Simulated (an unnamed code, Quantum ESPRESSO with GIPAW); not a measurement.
**Solid-state NMR of AlPO4 by GIPAW**

The task is to compute the NMR parameters of AlPO4 site by site.

Calculated with Quantum ESPRESSO with GIPAW 8.0dev (patched build); DFT, PBEsol, plane-wave PAW (pslibrary 1.0.0 recipes), scalar-relativistic, GIPAW; a patched development version of the program.

**1. The starting structure**

It takes space group P6_3mc (No. 186, hexagonal). Conventional cell: a = 5.098 Å, b = 5.098 Å, c = 8.344 Å, α = 90.00°, β = 90.00°, γ = 120.00°. Nearest to P lie 4 O at 1.48 Å. Nearest to Al lie 4 O at 1.64 Å. O has 1 P at 1.48 Å and 1 Al at 1.64 Å nearest. Nearest to O lie 1 P at 1.48 Å and 1 Al at 1.64 Å. Farther neighbours and most contacts between anions are not listed.

The cell is an entry of the Crystallography Open Database; it need not be the form that is stable at ambient conditions.

This structure had its atoms relaxed beforehand (DFT, PBEsol, plane-wave PAW (pslibrary 1.0.0 recipes), Quantum ESPRESSO with GIPAW), starting from the database entry, since shieldings follow bond lengths closely.

**2. The SCF step**

The shielding is a linear response of the occupied states, which this run provides. It is converged far beyond what an energy needs, since the response uses the wavefunctions themselves. No empty states are asked for: the response is solved without them. The mesh has a spacing of 0.48 Å⁻¹ at most. The PAW files were made with ld1.x from the pslibrary 1.0.0 recipes, with GIPAW reconstruction switched on.

The input, scf.in:

```
&control
  calculation = 'scf'
  prefix = 'x'
  outdir = './tmp/'
  pseudo_dir = './'
/
&system
  ibrav = 0
  nat = 12
  ntyp = 3
  ecutwfc = 55
  ecutrho = 330
  nbnd = 32
/
&electrons
  conv_thr = 1.0d-10
  mixing_beta = 0.7
  electron_maxstep = 100
/
ATOMIC_SPECIES
  P 30.974 P.pbesol-n-kjpaw_psl.1.0.0-gipaw.UPF
  Al 26.982 Al.pbesol-n-kjpaw_psl.1.0.0-gipaw.UPF
  O 15.999 O.pbesol-n-kjpaw_psl.1.0.0-gipaw.UPF
CELL_PARAMETERS angstrom
  5.09760000 0.00000000 0.00000000
  -2.54880000 4.41465110 0.00000000
  0.00000000 0.00000000 8.34410000
ATOMIC_POSITIONS crystal
  P 0.66666667 0.33333333 0.93683607
  P 0.33333333 0.66666667 0.43683607
  Al 0.66666667 0.33333333 0.56231233
  Al 0.33333333 0.66666667 0.06231233
  O 0.49151414 0.98302828 0.49615970
  O 0.98302828 0.49151414 0.99615970
  O 0.49151414 0.50848586 0.49615970
  O 0.50848586 0.01697172 0.99615970
  O 0.01697172 0.50848586 0.49615970
  O 0.50848586 0.49151414 0.99615970
  O 0.66666667 0.33333333 0.75917249
  O 0.33333333 0.66666667 0.25917249
K_POINTS automatic
  3 3 2 0 0 0
```

Run with:

```console
$ mpirun -np 4 pw.x -nk 4 -in scf.in > scf.out
```

What it wrote:

```text
using ibrav=0 with symmetry is DISCOURAGED, use correct ibrav instead

     bravais-lattice index     =            0
     lattice parameter (alat)  =       9.6331  a.u.
     unit-cell volume          =    1267.1798 (a.u.)^3
     number of atoms/cell      =           12
     number of atomic types    =            3
     number of electrons       =        64.00
     number of Kohn-Sham states=           32
     kinetic-energy cutoff     =      55.0000  Ry
     charge density cutoff     =     330.0000  Ry
     scf convergence threshold =      1.0E-10
     mixing beta               =       0.7000
     number of iterations used =            8  plain     mixing
     Exchange-correlation= SLA-PW-PSX-PSC
                           (   1   4  10   8   0   0   0)
[...]
P                 5.00    30.97400     P ( 1.00)
     Al                3.00    26.98200     Al( 1.00)
     O                 6.00    15.99900     O ( 1.00)

     12 Sym. Ops. (no inversion) found ( 6 have fractional translation)
[...]
number of k points=     6
[...]
Dense  grid:   128389 G-vectors     FFT dimensions: (  60,  60,  96)

     Smooth grid:    69783 G-vectors     FFT dimensions: (  45,  45,  80)

     Check: negative core charge=   -0.000003

     Initial potential from superposition of free atoms

     starting charge      63.9953, renormalised to      64.0000
     Starting wfcs are   48 randomized atomic wfcs

     Self-consistent Calculation

     iteration #  1     ecut=    55.00 Ry     beta= 0.70
     Davidson diagonalization with overlap
     ethr =  1.00E-02,  avg # of iterations =  2.0

     total energy              =    -513.23314994 Ry
     estimated scf accuracy    <       4.12196066 Ry

     iteration #  2     ecut=    55.00 Ry     beta= 0.70
     Davidson diagonalization with overlap
     ethr =  6.44E-03,  avg # of iterations =  6.2

     total energy              =    -515.72225478 Ry
     estimated scf accuracy    <       1.35259035 Ry

     iteration #  3     ecut=    55.00 Ry     beta= 0.70
     Davidson diagonalization with overlap
     ethr =  2.11E-03,  avg # of iterations =  3.7

     total energy              =    -515.78748386 Ry
     estimated scf accuracy    <       0.43259837 Ry

[...]
total energy              =    -516.08415815 Ry
[...]
iteration # 27     ecut=    55.00 Ry     beta= 0.70
     Davidson diagonalization with overlap
     ethr =  1.97E-11,  avg # of iterations =  5.0

     total energy              =    -516.08415816 Ry
     estimated scf accuracy    <          1.0E-09 Ry

     iteration # 28     ecut=    55.00 Ry     beta= 0.70
     Davidson diagonalization with overlap
     ethr =  1.57E-12,  avg # of iterations =  7.5

     End of self-consistent calculation
     [one-electron energies left out]

!    total energy              =    -516.08415816 Ry
     total all-electron energy =     -3536.739375 Ry
     estimated scf accuracy    <          6.0E-11 Ry

     The total energy is the sum of the following terms:
     one-electron contribution =    -237.82788049 Ry
     hartree contribution      =     150.15283703 Ry
     xc contribution           =     -75.24309070 Ry
     ewald contribution        =    -130.64267830 Ry
     one-center paw contrib.   =    -222.52334570 Ry

     convergence has been achieved in  28 iterations
[...]
JOB DONE.
```

It took 79 s on 4 MPI ranks of Arm Neoverse V2, shared host; peak memory 1.1 GiB; 5.3 min of CPU time.

It converged in 28 cycles to an estimated accuracy of 6e-11 Ry, on 6 irreducible k-points.

**3. GIPAW: job nmr**

The job finds the current that a weak uniform field induces (applied as a long wave, q_gipaw) and the field that this current makes at each nucleus. On atoms with p or d valence electrons much of the paramagnetic part arises close to the nucleus, where the PAW partial waves rebuild the true states. pawproj makes the reconstruction use the PAW data sets' own projectors.

The input, nmr.in:

```
&inputgipaw
  job = 'nmr'
  prefix = 'x'
  tmp_dir = './tmp/'
  restart_mode = 'from_scratch'
  verbosity = 'low'
  q_gipaw = 0.01
  spline_ps = .true.
  conv_threshold = 1.0d-11
  use_nmr_macroscopic_shape = .false.
  pawproj(1) = .true.
  pawproj(2) = .true.
  pawproj(3) = .true.
/
```

Run with:

```console
$ mpirun -np 4 gipaw.x -in nmr.in > nmr.out
```

What it wrote:

```text
[banner, memory and clock lines left out]
[a note of our patched build left out]

     Parallelizing q-star over 1 images

     IMPORTANT: XC functional enforced from input :
     Exchange-correlation= PBESOL
                           (   1   4  10   8   0   0   0)
     Any further DFT definition will be discarded
     Please, verify this is what you really want

     Check: negative core charge=   -0.000003
[...]
WARNING: some symmetry operations do not permute x, y and z, so the susceptibility and the shape term are
     wrong: all shieldings move alike (in wurtzite BN nosym gave 13 and 6 ppm more at 3 and 6 points an axis).
     Run pw.x with nosym, and raise the mesh until the susceptibility stays

     alpha_pv=     41.9391 eV

     spline_ps is .false., expect some extrapolation errors

     q-space interpolation up to    66.00 Rydberg

     GIPAW job: nmr
     NMR macroscopic correction: no
[...]
Computing the magnetic susceptibility     isolve=0    ethr=  0.1000E-10
     Starting from scratch
     k-point #    1 of     6      pool #  1    cpu time:       1.4
[...]
End of magnetic susceptibility calculation

     f-sum rule (1st term):
           -60.4573          0.0000          0.0000
             0.0000        -60.4573          0.0000
             0.0000         -0.0000        -60.4134

     f-sum rule (2nd term):
            -1.4835         -0.0000          0.0000
            -0.0000         -1.4835          0.0000
             0.0000          0.0000         -1.4826

     f-sum rule (should be   -61.8927):
           -61.9408         -0.0000          0.0000
             0.0000        -61.9408          0.0000
             0.0000         -0.0000        -61.8960

[... susceptibilities left out ...]
     Contributions to the NMR chemical shifts: -------------------------------

     Macroscopic shape contribution in ppm:                    0.00
             0.0000          0.0000          0.0000
             0.0000          0.0000          0.0000
             0.0000          0.0000          0.0000

     Core contribution in ppm:

     Atom  1  P   pos: (  0.500000  0.288675  1.533477)  core sigma:         907.87
     Atom  2  P   pos: ( -0.000000  0.577350  0.715043)  core sigma:         907.87
     Atom  3  Al  pos: (  0.500000  0.288675  0.920431)  core sigma:         765.91
     Atom  4  Al  pos: ( -0.000000  0.577350  0.101997)  core sigma:         765.91
     Atom  5  O   pos: (  0.000000  0.851327  0.812148)  core sigma:         270.50
     Atom  6  O   pos: (  0.737271  0.425664  1.630582)  core sigma:         270.50
     Atom  7  O   pos: (  0.237271  0.440362  0.812148)  core sigma:         270.50
     Atom  8  O   pos: (  0.500000  0.014698  1.630582)  core sigma:         270.50
     Atom  9  O   pos: ( -0.237271  0.440362  0.812148)  core sigma:         270.50
     Atom 10  O   pos: (  0.262729  0.425664  1.630582)  core sigma:         270.50
     Atom 11  O   pos: (  0.500000  0.288675  1.242665)  core sigma:         270.50
     Atom 12  O   pos: ( -0.000000  0.577350  0.424231)  core sigma:         270.50

     Bare contribution in ppm:

     Atom  1  P   pos: (  0.500000  0.288675  1.533477)  bare sigma:         -37.23
[...]
Atom  2  P   pos: ( -0.000000  0.577350  0.715043)  bare sigma:         -37.23
[...]
Atom  3  Al  pos: (  0.500000  0.288675  0.920431)  bare sigma:         -16.86
[...]
Atom  4  Al  pos: ( -0.000000  0.577350  0.101997)  bare sigma:         -16.86
[...]
Atom  5  O   pos: (  0.000000  0.851327  0.812148)  bare sigma:          59.88
[...]
Atom  6  O   pos: (  0.737271  0.425664  1.630582)  bare sigma:          59.88
[...]
Atom  7  O   pos: (  0.237271  0.440362  0.812148)  bare sigma:          59.88
[...]
Atom  8  O   pos: (  0.500000  0.014698  1.630582)  bare sigma:          59.88
[...]
Atom  9  O   pos: ( -0.237271  0.440362  0.812148)  bare sigma:          59.88
[...]
Atom 10  O   pos: (  0.262729  0.425664  1.630582)  bare sigma:          59.88
[...]
Atom 11  O   pos: (  0.500000  0.288675  1.242665)  bare sigma:          59.69
[...]
Atom 12  O   pos: ( -0.000000  0.577350  0.424231)  bare sigma:          59.69
[...]
Diamagnetic contribution in ppm:

     Atom  1  P   pos: (  0.500000  0.288675  1.533477)  dia sigma:          -1.80
[...]
Atom  2  P   pos: ( -0.000000  0.577350  0.715043)  dia sigma:          -1.80
[...]
Atom  3  Al  pos: (  0.500000  0.288675  0.920431)  dia sigma:           2.94
[...]
Atom  4  Al  pos: ( -0.000000  0.577350  0.101997)  dia sigma:           2.94
[...]
Atom  5  O   pos: (  0.000000  0.851327  0.812148)  dia sigma:          18.92
[...]
Atom  6  O   pos: (  0.737271  0.425664  1.630582)  dia sigma:          18.92
[...]
Atom  7  O   pos: (  0.237271  0.440362  0.812148)  dia sigma:          18.92
[...]
Paramagnetic contribution in ppm:

     Atom  1  P   pos: (  0.500000  0.288675  1.533477)  para sigma:        -547.76
[...]
Atom  2  P   pos: ( -0.000000  0.577350  0.715043)  para sigma:        -547.76
[...]
Atom  3  Al  pos: (  0.500000  0.288675  0.920431)  para sigma:        -242.89
[...]
Atom  4  Al  pos: ( -0.000000  0.577350  0.101997)  para sigma:        -242.89
[...]
Atom  5  O   pos: (  0.000000  0.851327  0.812148)  para sigma:          57.61
[...]
Atom  6  O   pos: (  0.737271  0.425664  1.630582)  para sigma:          57.61
[...]
Atom  7  O   pos: (  0.237271  0.440362  0.812148)  para sigma:          57.61
[...]
Atom  8  O   pos: (  0.500000  0.014698  1.630582)  para sigma:          57.61
[...]
Atom  9  O   pos: ( -0.237271  0.440362  0.812148)  para sigma:          57.61
[...]
Atom 10  O   pos: (  0.262729  0.425664  1.630582)  para sigma:          57.61
[...]
Atom 11  O   pos: (  0.500000  0.288675  1.242665)  para sigma:          57.47
[...]
Atom 12  O   pos: ( -0.000000  0.577350  0.424231)  para sigma:          57.47
[...]
Paramagnetic US occ-occ contribution in ppm:

     Atom  1  P   pos: (  0.500000  0.288675  1.533477)  para_oo sigma:          -5.54
[...]
Atom  2  P   pos: ( -0.000000  0.577350  0.715043)  para_oo sigma:          -5.54
[...]
Atom  3  Al  pos: (  0.500000  0.288675  0.920431)  para_oo sigma:          -3.01
[...]
Atom  4  Al  pos: ( -0.000000  0.577350  0.101997)  para_oo sigma:          -3.01
[...]
Atom  5  O   pos: (  0.000000  0.851327  0.812148)  para_oo sigma:          -3.42
[...]
Atom  6  O   pos: (  0.737271  0.425664  1.630582)  para_oo sigma:          -3.42
[...]
Atom  7  O   pos: (  0.237271  0.440362  0.812148)  para_oo sigma:          -3.42
[...]
Atom  8  O   pos: (  0.500000  0.014698  1.630582)  para_oo sigma:          -3.42
[...]
Atom  9  O   pos: ( -0.237271  0.440362  0.812148)  para_oo sigma:          -3.42
[...]
Atom 10  O   pos: (  0.262729  0.425664  1.630582)  para_oo sigma:          -3.42
[...]
Atom 11  O   pos: (  0.500000  0.288675  1.242665)  para_oo sigma:          -3.43
[...]
Atom 12  O   pos: ( -0.000000  0.577350  0.424231)  para_oo sigma:          -3.43
[...]
Paramagnetic US L_R Q_R contribution in ppm:

     Atom  1  P   pos: (  0.500000  0.288675  1.533477)  para_lq sigma:          25.39
[...]
Atom  2  P   pos: ( -0.000000  0.577350  0.715043)  para_lq sigma:          25.39
[...]
Atom  3  Al  pos: (  0.500000  0.288675  0.920431)  para_lq sigma:           0.14
[...]
Atom  4  Al  pos: ( -0.000000  0.577350  0.101997)  para_lq sigma:           0.14
[...]
Atom  5  O   pos: (  0.000000  0.851327  0.812148)  para_lq sigma:        -199.31
[...]
Atom  6  O   pos: (  0.737271  0.425664  1.630582)  para_lq sigma:        -199.31
[...]
Atom  7  O   pos: (  0.237271  0.440362  0.812148)  para_lq sigma:        -199.31
[...]
Atom  8  O   pos: (  0.500000  0.014698  1.630582)  para_lq sigma:        -199.31
[...]
Atom  9  O   pos: ( -0.237271  0.440362  0.812148)  para_lq sigma:        -199.31
[...]
Atom 10  O   pos: (  0.262729  0.425664  1.630582)  para_lq sigma:        -199.31
[...]
Atom 11  O   pos: (  0.500000  0.288675  1.242665)  para_lq sigma:        -199.38
[...]
Atom 12  O   pos: ( -0.000000  0.577350  0.424231)  para_lq sigma:        -199.38
[...]
Total NMR chemical shifts in ppm: ---------------------------------------
     (adopting the Simpson convention for anisotropy and asymmetry)-----------

     Atom  1  P   pos: (  0.500000  0.288675  1.533477)  Total sigma:         340.93
           340.8248          0.0000          0.0000
             0.0000        340.8248         -0.0000
             0.0000         -0.0000        341.1554

     P       1    anisotropy:      0.33    eta:    0.0000
[...]
Atom  2  P   pos: ( -0.000000  0.577350  0.715043)  Total sigma:         340.93
[... its tensor is left out ...]
     Atom  3  Al  pos: (  0.500000  0.288675  0.920431)  Total sigma:         506.23
           506.0108          0.0000         -0.0000
             0.0000        506.0108          0.0000
            -0.0000          0.0000        506.6819

     Al      3    anisotropy:      0.67    eta:    0.0000
[...]
Atom  4  Al  pos: ( -0.000000  0.577350  0.101997)  Total sigma:         506.23
[... its tensor is left out ...]
     Atom  5  O   pos: (  0.000000  0.851327  0.812148)  Total sigma:         204.18
           171.4631          0.0000         -0.0000
             0.0000        259.9033         31.5943
             0.0000         30.3955        181.1796

     O       5    anisotropy:     99.69    eta:    0.0154
[...]
Atom  6  O   pos: (  0.737271  0.425664  1.630582)  Total sigma:         204.18
[... its tensor is left out ...]
     Atom  7  O   pos: (  0.237271  0.440362  0.812148)  Total sigma:         204.18
[... its tensor is left out ...]
     Atom  8  O   pos: (  0.500000  0.014698  1.630582)  Total sigma:         204.18
[... its tensor is left out ...]
     Atom  9  O   pos: ( -0.237271  0.440362  0.812148)  Total sigma:         204.18
[... its tensor is left out ...]
     Atom 10  O   pos: (  0.262729  0.425664  1.630582)  Total sigma:         204.18
[... its tensor is left out ...]
     Atom 11  O   pos: (  0.500000  0.288675  1.242665)  Total sigma:         203.78
           172.0409          0.0000         -0.0000
             0.0000        172.0409          0.0000
            -0.0000          0.0000        267.2520

     O      11    anisotropy:     95.21    eta:    0.0000
[...]
Atom 12  O   pos: ( -0.000000  0.577350  0.424231)  Total sigma:         203.78
[... its tensor is left out ...]
```

Run time: 5 min. Hardware: 4 MPI ranks; peak memory 0.59 GiB.

(Part 1 of 2 ends here.)

[Banner, clock, file and message-heading lines were taken out of the pw.x and gipaw.x logs.]

[Logs are printed without paths, hosts, clocks, repeated set-up lines and the standing remarks that a program may print on its own settings, such as how far it seeks lower states.]

[Hosts, paths, dates, database ids (printed as entryN), source tags and the programs' standing remarks are cut or masked in the printed files.]

[Where no reference line passes its bar on scatter, no shift is given, so a measured shift of this compound may stand uncompared.]
